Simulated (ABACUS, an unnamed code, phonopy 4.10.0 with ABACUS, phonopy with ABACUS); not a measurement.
## LiPb (Pm-3m): converging finite-displacement phonons

Wanted: convergence of finite-displacement phonons of LiPb (Pm-3m).

Program: ABACUS 3.10.1. Level of theory: DFT LDA, scalar-relativistic, plane waves, PseudoDojo norm-conserving pseudopotentials (first level). Results are calculated unless marked as measured.

The database entry behind the starting cell is an old determination (1941), so it need not match the best structure at ambient conditions.

## (1) The structure

The structure is cubic, space group Pm-3m (No. 221). The conventional cell has a = 3.522 Å, b = 3.522 Å, c = 3.522 Å, α = 90.00°, β = 90.00°, γ = 90.00°. Nearest to Li lie 8 Pb at 3.05 Å. Pb has 8 Li at 3.05 Å nearest. Farther neighbours are not listed.

## (2) A first look

A cheap run with smearing and empty bands tells whether the crystal has a gap, which sets the smearing width and the k meshes later on.

This step: DFT LDA, scalar-relativistic, plane waves, PAW; PAW set soft_1 (unnamed code).

Input file input.yaml:

```yaml
crystal:
  lattice:
    - [3.522, 0.0, 0.0]
    - [0.0, 3.522, 0.0]
    - [0.0, 0.0, 3.522]
  atoms:
    - { symbol: Li, position: [0.5, 0.5, 0.5] }
    - { symbol: Pb, position: [0.0, 0.0, 0.0] }
kpoints:
  mp_grid: { grid: [6, 6, 6] }
hamiltonian:
  xc: lda
  pseudopotentials: { kind: paw, paw: { folder: soft_1 }, xc_functional: pbe }
scf:
  occupations: { method: gaussian, width: 0.1 }
output:
  forces: true
  stress: true
  eigenvalues: true
```

Launch:

```console
> dft run input.yaml --threads 2 --pin off --max-ram 5120MiB --backend cpu --events-out ev --progress --plain --runs-dir out
```

Numbers of over 12 decimals in the logs are rounded to 6 here.

Log:

```text
Engine: dft, x86_64-unknown-linux-gnu
Pseudopotentials: kind: paw
Pseudopotential: Li, paw, valence charge 3, recommended cutoff 420 eV (normal), soft_1/Li.paw
Pseudopotential: Pb, paw, valence charge 14, recommended cutoff 420 eV (normal), soft_1/Pb.paw
Functional definition: SPW92
  exchange = slater_x
  correlation = pw_c
Crystal: 2 atoms, lattice volume = 43.689 Å³
Basis set: ecut = 420 eV, 847 PW (Γ)
Bands: 13, of which v1, the nominal top of the filled ones, is band 9 counted from 1 (8 counted from 0)
Symmetry: 48 space group operations
Space group: Pm-3m (ITA 221), of the structure as read, at distance tolerance 3.5e-5 Å
k-points: 20 of 216
Non-local potential: Li, projectors of the file, l = 0: 3, l = 1: 2, l = 2: 1
Non-local potential: Pb, projectors of the file, l = 0: 2, l = 1: 2, l = 2: 2, l = 3: 1
PAW form: soft (Blöchl's): semilocal exchange-correlation on the pseudo side does not see the compensation charge
[...]
E_ewald      = -1326.731093
  E_core_change = -0.077624  (= ΣΔE_core)
  E_smearing   = -0.006027  (= −TS)
  E_closure    = 0.000000  (closes the sum)
  Σ components = -11806.459781   (vs F -11806.459781, Δ=0.00e0)
--- Forces (eV/Å), atoms counted from 1 ---
  atom   1  Li     0.00000000     0.00000000     0.00000000
  atom   2  Pb    -0.00000000     0.00000000     0.00000000
  max |Σ_I F_I| component: 7.23e-31 eV/Å
--- Stress (GPa, compression-positive) ---
       -2.170288       0.000000       0.000000
        0.000000      -2.170288       0.000000
        0.000000       0.000000      -2.170288
  P = ⅓ Tr σ = -2.1703 GPa (-21.703 kbar)
--- Band table (eV; the first three rows and the last of 20) ---
  k-point 0: bands = [... 5 lower, -8.3146, -2.3811, 10.4803, 10.4803, 10.4803, 13.7894, 14.8226, 14.8226]
  k-point 1: bands = [... 5 lower, -8.3128, -2.1080, 8.2295, 10.8621, 10.8621, 14.0541, 15.0582, 17.3199]
  k-point 2: bands = [... 5 lower, -8.3092, -1.3885, 5.4939, 11.9054, 11.9054, 14.1574, 15.7570, 17.0034]
  k-point 19: bands = [... 5 lower, -8.1807, 2.4046, 7.6213, 7.6213, 7.6213, 10.7760, 10.7760, 10.7760]
[key lines of the parts left out:]
SCF converged after 6 iterations
Free energy (F): -11806.459781 eV
Fermi energy:    8.457180 eV
```

Elapsed: 0.23 s, on 2 threads of AMD EPYC 9R45 (Zen 5), shared host; peak memory 0.31 GiB; 0.33 s of CPU time.

Numbers from this step:

```yaml
pressure: -2.170 GPa
volume_per_atom: 21.84 Å³
gap_on_the_k_mesh: 0 eV
```

No gap opens on this mesh, so smearing is kept; the start stands at -2.2 GPa.

## (3) The level's own cell, ABACUS LDA

A level has its own equilibrium cell, which is sought here. Plane waves with PseudoDojo NC potentials: the basis doesn't move with the atoms and converges with the cutoff.

This step: DFT LDA, scalar-relativistic, plane waves, PseudoDojo norm-conserving pseudopotentials (ABACUS 3.10.1).

Input file relax.py:

```python
import os
import numpy as np
from ase.io import read, write
import re
import subprocess
from ase.calculators.calculator import Calculator, all_changes
from ase.data import atomic_masses, atomic_numbers
from ase.units import Bohr, GPa
from ase.constraints import FixSymmetry
from ase.optimize import BFGS
from ase.filters import FrechetCellFilter

INPUT = """INPUT_PARAMETERS
calculation scf
basis_type pw
dft_functional lda
ecutwfc 77.0
pseudo_dir ../pseudo
smearing_method fd
smearing_sigma 0.00735
scf_thr 1e-10
scf_nmax 200
mixing_type broyden
mixing_beta 0.5
symmetry 1
cal_force 1
cal_stress 1
"""
KPT = "K_POINTS\n0\nGamma\n12 12 12 0 0 0\n"


class Abacus(Calculator):
    implemented_properties = ['energy', 'free_energy', 'forces', 'stress']

    def calculate(self, atoms=None, properties=None, system_changes=all_changes):
        super().calculate(atoms, properties, system_changes)
        a, d = self.atoms, self.directory
        elements = list(dict.fromkeys(a.symbols))
        stru = 'ATOMIC_SPECIES\n' + ''.join(f'{e} {atomic_masses[atomic_numbers[e]]:.4f} {e}.upf\n' for e in elements)
        stru += f'\nLATTICE_CONSTANT\n{1 / Bohr:.10f}\n\nLATTICE_VECTORS\n' + ''.join('%.10f %.10f %.10f\n' % tuple(v) for v in a.cell)
        stru += '\nATOMIC_POSITIONS\nDirect\n'
        for e in elements:
            x = a.get_scaled_positions(wrap=False)[a.symbols == e]
            stru += f'\n{e}\n0.0\n{len(x)}\n' + ''.join('%.10f %.10f %.10f 1 1 1\n' % tuple(v) for v in x)
        os.makedirs(d, exist_ok=True)
        for name, text in (('INPUT', INPUT), ('KPT', KPT), ('STRU', stru)):
            open(f'{d}/{name}', 'w').write(text)
        subprocess.run('abacus > abacus.out', shell=True, cwd=d, check=True)
        log = open(f'{d}/OUT.ABACUS/running_scf.log').read()
        if 'convergence has not been achieved' in log:
            raise RuntimeError('SCF not converged')
        rows = lambda head, n, k: np.array([l.split()[-3:] for l in log.split(head)[-1].split('\n') if len(l.split()) == k and re.search(r'\d\.\d', l)][:n], float)
        self.results['energy'] = self.results['free_energy'] = float(re.findall(r'!FINAL_ETOT_IS\s+(\S+)', log)[-1])
        self.results['forces'] = rows('TOTAL-FORCE (eV/Angstrom)', len(a), 4)
        if 'TOTAL-STRESS' in log:
            self.results['stress'] = -rows('TOTAL-STRESS (KBAR)', 3, 3).flat[[0, 4, 8, 5, 2, 1]] * 0.1 * GPa


def calculator(label):
    return Abacus(directory=label)

atoms = read('POSCAR')
atoms.set_constraint(FixSymmetry(atoms, symprec=1e-3))
atoms.calc = calculator('relax')
opt = BFGS(FrechetCellFilter(atoms), trajectory='relax.traj')
if not opt.run(fmax=0.002, steps=80):
    raise RuntimeError('relaxation not converged')
print('cell', atoms.cell.cellpar().round(4), 'volume per atom', round(atoms.get_volume() / len(atoms), 4))
```

Input file POSCAR:

```
Li Pb
 1.0000000000000000
     3.5219999999999998    0.0000000000000000    0.0000000000000000
     0.0000000000000000    3.5219999999999998    0.0000000000000000
     0.0000000000000000    0.0000000000000000    3.5219999999999998
 Li  Pb 
   1   1
Direct
  0.4999999999999999  0.4999999999999999  0.4999999999999999
  0.0000000000000000  0.0000000000000000  0.0000000000000000
```

Launch:

```console
> OMP_NUM_THREADS=2 python relax.py
```

Log:

```text
Info: Local MPI proc number: 1,OpenMP thread number: 2,Total thread number: 2,Local thread limit: 32
Info: Local MPI proc number: 1,OpenMP thread number: 2,Total thread number: 2,Local thread limit: 32
Info: Local MPI proc number: 1,OpenMP thread number: 2,Total thread number: 2,Local thread limit: 32
Info: Local MPI proc number: 1,OpenMP thread number: 2,Total thread number: 2,Local thread limit: 32
```

The run was cut off at its time limit.

No relaxed cell came of it, so the runs below take the starting cell.

## (4) Displaced cells, shift 0.001 Å

At the zone centre all cells move alike, so single atoms of the unit cell are moved, by 0.001 Å along the few directions that symmetry leaves unlike. No relaxation ended before, so this is the starting cell.

forces.py, as its differences from relax.py of step 3:

```diff
@@ -8,5 +8,3 @@
 from ase.units import Bohr, GPa
-from ase.constraints import FixSymmetry
-from ase.optimize import BFGS
-from ase.filters import FrechetCellFilter
+from glob import glob
 
@@ -16,3 +14,3 @@
 dft_functional lda
-ecutwfc 77.0
+ecutwfc 66.0
 pseudo_dir ../pseudo
@@ -26,3 +24,3 @@
 cal_force 1
-cal_stress 1
+cal_stress 0
 """
@@ -61,8 +59,8 @@
 
-atoms = read('POSCAR')
-atoms.set_constraint(FixSymmetry(atoms, symprec=1e-3))
-atoms.calc = calculator('relax')
-opt = BFGS(FrechetCellFilter(atoms), trajectory='relax.traj')
-if not opt.run(fmax=0.002, steps=80):
-    raise RuntimeError('relaxation not converged')
-print('cell', atoms.cell.cellpar().round(4), 'volume per atom', round(atoms.get_volume() / len(atoms), 4))
+forces = []
+for name in sorted(glob('POSCAR-*')):
+    atoms = read(name, format='vasp')
+    atoms.calc = calculator(name.replace('POSCAR', 'disp'))
+    forces.append(atoms.get_forces())
+    print(name, 'energy', round(atoms.get_potential_energy(), 6), 'eV  largest force', round(float(abs(forces[-1]).max()), 5), 'eV/A', flush=True)
+np.save('forces.npy', np.array(forces))
```

POSCAR is that of step 3.

Input file displace.py:

```python
import phonopy
from phonopy.interface.calculator import read_crystal_structure, write_supercells_with_displacements

cell, info = read_crystal_structure('POSCAR', interface_mode='vasp')
ph = phonopy.Phonopy(cell, supercell_matrix=[1, 1, 1], primitive_matrix='P')
ph.generate_displacements(distance=0.001)
write_supercells_with_displacements('vasp', ph.supercell, ph.supercells_with_displacements)
ph.save('phonopy_disp.yaml')
print(len(ph.supercells_with_displacements), 'displaced supercells of', len(ph.supercell), 'atoms')
```

Launch:

```console
> python displace.py
> OMP_NUM_THREADS=2 python forces.py
```

Log:

```text
Info: Local MPI proc number: 1,OpenMP thread number: 2,Total thread number: 2,Local thread limit: 32
POSCAR-001 energy -2105.962049 eV  largest force 0.00144 eV/A
Info: Local MPI proc number: 1,OpenMP thread number: 2,Total thread number: 2,Local thread limit: 32
POSCAR-002 energy -2105.962023 eV  largest force 0.00147 eV/A
```

Numbers from this step:

```yaml
net_force_left_over_by_displaced_cell: 0, 0 eV/Å
```

The largest force component is 0.0015 eV/Å; forces this small want a tight SCF.

## (5) Force constants by phonopy, shift 0.001 Å

Forces over shifts give the constants, symmetry fills in the rest, and the drift of the forces is removed so that the acoustic modes vanish at Γ.

Input file phonons.py:

```python
import numpy as np
import phonopy

ph = phonopy.load('phonopy_disp.yaml', produce_fc=False, is_nac=False)
f = np.load('forces.npy')
ph.forces = f - f.mean(axis=1, keepdims=True)
ph.produce_force_constants()
ph.symmetrize_force_constants()
ph.run_qpoints([[0, 0, 0]])
print('THz', np.round(ph.qpoints.frequencies[0], 3))
ph.set_irreps([0, 0, 0], degeneracy_tolerance=0.05)
ph.show_irreps()
```

Launch:

```console
> python phonons.py
```

Log:

```text
THz [-0.    -0.     0.     7.281  7.281  7.281]

-------------------------------
  Irreducible representations
-------------------------------
q-point: [0. 0. 0.]
Point group: m-3m
Point group at q-point: m-3m

Original rotation matrices:

     1         2         3         4         5         6
 --------  --------  --------  --------  --------  --------
  1  0  0  -1  0  0   0 -1  0   0  1  0  -1  0  0   1  0  0
  0  1  0   0 -1  0   1  0  0  -1  0  0   0 -1  0   0  1  0
  0  0  1   0  0 -1   0  0  1   0  0 -1   0  0  1   0  0 -1

     7         8         9        10        11        12
 --------  --------  --------  --------  --------  --------
  0  1  0   0 -1  0   1  0  0  -1  0  0   0 -1  0   0  1  0
 -1  0  0   1  0  0   0 -1  0   0  1  0  -1  0  0   1  0  0
  0  0  1   0  0 -1   0  0 -1   0  0  1   0  0 -1   0  0  1

    13        14        15        16        17        18
 --------  --------  --------  --------  --------  --------
 -1  0  0   1  0  0   0  1  0   0 -1  0   0  0  1   0  0 -1
  0  1  0   0 -1  0   1  0  0  -1  0  0   1  0  0  -1  0  0
  0  0 -1   0  0  1   0  0 -1   0  0  1   0  1  0   0 -1  0

    19        20        21        22        23        24
 --------  --------  --------  --------  --------  --------
  0  0  1   0  0 -1   0  0  1   0  0 -1   0  0  1   0  0 -1
  0 -1  0   0  1  0  -1  0  0   1  0  0   0  1  0   0 -1  0
  1  0  0  -1  0  0   0 -1  0   0  1  0  -1  0  0   1  0  0

    25        26        27        28        29        30
 --------  --------  --------  --------  --------  --------
  0  0 -1   0  0  1   0  0 -1   0  0  1   0  0 -1   0  0  1
  1  0  0  -1  0  0   0 -1  0   0  1  0  -1  0  0   1  0  0
  0 -1  0   0  1  0  -1  0  0   1  0  0   0  1  0   0 -1  0

    31        32        33        34        35        36
 --------  --------  --------  --------  --------  --------
  0  0 -1   0  0  1   0  1  0   0 -1  0   1  0  0  -1  0  0
[...]
37        38        39        40        41        42
 --------  --------  --------  --------  --------  --------
[...]
43        44        45        46        47        48
 --------  --------  --------  --------  --------  --------
[...]
Transformation matrix:

 1.000  0.000  0.000
 0.000  1.000  0.000
 0.000  0.000  1.000

Rotation matrices after transformation matrix:

     E         i        C4        S4       C4^2       sgh
 --------  --------  --------  --------  --------  --------
[...]
C4        S4       C4^2       sgh       C2        sgd
 --------  --------  --------  --------  --------  --------
[...]
C4^2       sgh       C2        sgd       C3        S6
 --------  --------  --------  --------  --------  --------
[...]
C2        sgd       C3        S6        C4        S4
 --------  --------  --------  --------  --------  --------
[...]
C3        S6        C2        sgd       C3        S6
 --------  --------  --------  --------  --------  --------
[...]
C4        S4        C3        S6        C4        S4
 --------  --------  --------  --------  --------  --------
[...]
0  1  0   0 -1  0   0  0  1   0  0 -1   0  0  1   0  0 -1
  1  0  0  -1  0  0   1  0  0  -1  0  0   0 -1  0   0  1  0

    C3        S6        C2        sgd       C3        S6
 --------  --------  --------  --------  --------  --------
  0 -1  0   0  1  0  -1  0  0   1  0  0   0 -1  0   0  1  0
  0  0  1   0  0 -1   0  0  1   0  0 -1   0  0 -1   0  0  1
 -1  0  0   1  0  0   0  1  0   0 -1  0   1  0  0  -1  0  0

    C2        sgd       C3        S6        C4        S4
 --------  --------  --------  --------  --------  --------
 -1  0  0   1  0  0   0  1  0   0 -1  0   1  0  0  -1  0  0
  0  0 -1   0  0  1   0  0 -1   0  0  1   0  0 -1   0  0  1
  0 -1  0   0  1  0  -1  0  0   1  0  0   0  1  0   0 -1  0

Character table:

  1 (   0.000): T1u
    ( 3,   0.0) ( 3, 180.0) ( 1,   0.0) ( 1, 180.0) ( 1, 180.0) ( 1,   0.0)
    ( 1,   0.0) ( 1, 180.0) ( 1, 180.0) ( 1,   0.0) ( 1, 180.0) ( 1,   0.0)
    ( 1, 180.0) ( 1,   0.0) ( 1, 180.0) ( 1,   0.0) ( 0,   0.0) ( 0,   0.0)
    ( 1, 180.0) ( 1,   0.0) ( 0,   0.0) ( 0,   0.0) ( 1,   0.0) ( 1, 180.0)
    ( 0,   0.0) ( 0,   0.0) ( 1, 180.0) ( 1,   0.0) ( 0,   0.0) ( 0,   0.0)
    ( 1,   0.0) ( 1, 180.0) ( 0,   0.0) ( 0,   0.0) ( 1,   0.0) ( 1, 180.0)
    ( 0,   0.0) ( 0,   0.0) ( 1, 180.0) ( 1,   0.0) ( 0,   0.0) ( 0,   0.0)
    ( 1, 180.0) ( 1,   0.0) ( 0,   0.0) ( 0,   0.0) ( 1,   0.0) ( 1, 180.0)

  4 (   7.281): T1u
    ( 3,   0.0) ( 3, 180.0) ( 1,   0.0) ( 1, 180.0) ( 1, 180.0) ( 1,   0.0)
    ( 1,   0.0) ( 1, 180.0) ( 1, 180.0) ( 1,   0.0) ( 1, 180.0) ( 1,   0.0)
    ( 1, 180.0) ( 1,   0.0) ( 1, 180.0) ( 1,   0.0) ( 0,   0.0) ( 0,   0.0)
    ( 1, 180.0) ( 1,   0.0) ( 0,   0.0) ( 0,   0.0) ( 1,   0.0) ( 1, 180.0)
    ( 0,   0.0) ( 0,   0.0) ( 1, 180.0) ( 1,   0.0) ( 0,   0.0) ( 0,   0.0)
    ( 1,   0.0) ( 1, 180.0) ( 0,   0.0) ( 0,   0.0) ( 1,   0.0) ( 1, 180.0)
    ( 0,   0.0) ( 0,   0.0) ( 1, 180.0) ( 1,   0.0) ( 0,   0.0) ( 0,   0.0)
    ( 1, 180.0) ( 1,   0.0) ( 0,   0.0) ( 0,   0.0) ( 1,   0.0) ( 1, 180.0)
```

Numbers from this step:

| Property | Result |
| --- | --- |
| highest optical zone-centre mode (no LO-TO term) | 242.9 cm⁻¹ |
| lowest optical zone-centre mode | 242.9 cm⁻¹ |

No LO-TO term; unit eigenvectors of the mass-weighted matrix. Modes at Γ, with each element's share of the kinetic energy:

```
mode  frequency (cm⁻¹)  symmetry  Li %  Pb %
   1               0.0       T1u     3    97
   2               0.0       T1u     3    97
   3               0.0       T1u     3    97
   4             242.9       T1u    97     3
   5             242.9       T1u    97     3
   6             242.9       T1u    97     3
```

Displacements in mode 4 (242.9 cm⁻¹), the largest set to 1:
```
Li1  0.00  0.00  1.00
Pb2  0.00  0.00 -0.03
```

The lowest optical mode at Γ lies at 243 cm⁻¹.

## (6) Displaced cells, shift 0.005 Å

A small shift can drown in the noise of the forces and a large one picks up anharmonic terms, so the shift is scanned. No relaxation ended before, so this is the starting cell.

forces.py is that of step 4.

POSCAR is that of step 4.

displace.py: that of step 4 with these lines changed.

```diff
@@ -5,3 +5,3 @@
 ph = phonopy.Phonopy(cell, supercell_matrix=[1, 1, 1], primitive_matrix='P')
-ph.generate_displacements(distance=0.001)
+ph.generate_displacements(distance=0.005)
 write_supercells_with_displacements('vasp', ph.supercell, ph.supercells_with_displacements)
```

Launch:

```console
> python displace.py
> OMP_NUM_THREADS=2 python forces.py
```

Log:

```text
Info: Local MPI proc number: 1,OpenMP thread number: 2,Total thread number: 2,Local thread limit: 32
POSCAR-001 energy -2105.962021 eV  largest force 0.00721 eV/A
Info: Local MPI proc number: 1,OpenMP thread number: 2,Total thread number: 2,Local thread limit: 32
POSCAR-002 energy -2105.961995 eV  largest force 0.00715 eV/A
```

The largest force component is 0.0072 eV/Å.

## (7) From forces to phonons, shift 0.005 Å

phonons.py is that of step 5.

Launch:

```console
> python phonons.py
```

Log:

```text
THz [0.    0.    0.    7.229 7.229 7.229]

-------------------------------
  Irreducible representations
-------------------------------
q-point: [0. 0. 0.]
Point group: m-3m
Point group at q-point: m-3m

Original rotation matrices:

     1         2         3         4         5         6
 --------  --------  --------  --------  --------  --------
  1  0  0  -1  0  0   0 -1  0   0  1  0  -1  0  0   1  0  0
  0  1  0   0 -1  0   1  0  0  -1  0  0   0 -1  0   0  1  0
  0  0  1   0  0 -1   0  0  1   0  0 -1   0  0  1   0  0 -1

     7         8         9        10        11        12
 --------  --------  --------  --------  --------  --------
[...]
13        14        15        16        17        18
 --------  --------  --------  --------  --------  --------
[...]
37        38        39        40        41        42
[...]
43        44        45        46        47        48
[...]
Transformation matrix:

 1.000  0.000  0.000
 0.000  1.000  0.000
 0.000  0.000  1.000

Rotation matrices after transformation matrix:

[...]
C4        S4       C4^2       sgh       C2        sgd
[...]
C4^2       sgh       C2        sgd       C3        S6
[...]
C2        sgd       C3        S6        C4        S4
[...]
C3        S6        C2        sgd       C3        S6
[...]
C4        S4        C3        S6        C4        S4
[...]
C3        S6        C2        sgd       C3        S6
 --------  --------  --------  --------  --------  --------
[...]
C2        sgd       C3        S6        C4        S4
 --------  --------  --------  --------  --------  --------
[...]
0  0 -1   0  0  1   0  0 -1   0  0  1   0  0 -1   0  0  1
  0 -1  0   0  1  0  -1  0  0   1  0  0   0  1  0   0 -1  0

Character table:

  1 (  -0.000): T1u
    ( 3,   0.0) ( 3, 180.0) ( 1,   0.0) ( 1, 180.0) ( 1, 180.0) ( 1,   0.0)
    ( 1,   0.0) ( 1, 180.0) ( 1, 180.0) ( 1,   0.0) ( 1, 180.0) ( 1,   0.0)
    ( 1, 180.0) ( 1,   0.0) ( 1, 180.0) ( 1,   0.0) ( 0,   0.0) ( 0,   0.0)
[...]
4 (   7.229): T1u
[...]
( 0,   0.0) ( 0,   0.0) ( 1, 180.0) ( 1,   0.0) ( 0,   0.0) ( 0,   0.0)
    ( 1, 180.0) ( 1,   0.0) ( 0,   0.0) ( 0,   0.0) ( 1,   0.0) ( 1, 180.0)
```

The highest optical mode goes from 242.9 cm⁻¹ in the first run to 241.1 cm⁻¹ in the same cell.

## (8) Side by side: ABACUS LDA PseudoDojo 66, shift 0.001 A and ABACUS LDA PseudoDojo 66, shift 0.005 A

Modes are matched by rank at each shared wavevector, so modes of unlike symmetry can be paired where their order differs.

Numbers from this step:

```
root-mean-square difference : 1.76 cm⁻¹
largest difference          : 1.76 cm⁻¹
```

Mode numbers are those of the first run; the acoustic modes at Γ are left out. Frequencies side by side, by row:

```
q (reciprocal lattice)  mode  ABACUS LDA PseudoDojo 66, shift 0.001 A (cm⁻¹)  ABACUS LDA PseudoDojo 66, shift 0.005 A (cm⁻¹)
                 0 0 0     4                                           242.9                                           241.1
                 0 0 0     5                                           242.9                                           241.1
                 0 0 0     6                                           242.9                                           241.1
```

The largest difference on the solved modes is 1.76 cm⁻¹, 0.72 % of the first level's highest frequency.

(Continued in part 2 of 2.)

[Host names and launcher messages were left out of these logs when they were recorded.]

[Logs are printed without paths, hosts, clocks, repeated set-up lines and the standing remarks that a program may print on its own settings, such as how far it seeks lower states.]

[Hosts, paths, dates, database ids (printed as entryN), source tags and the programs' standing remarks are cut or masked in the printed files.]
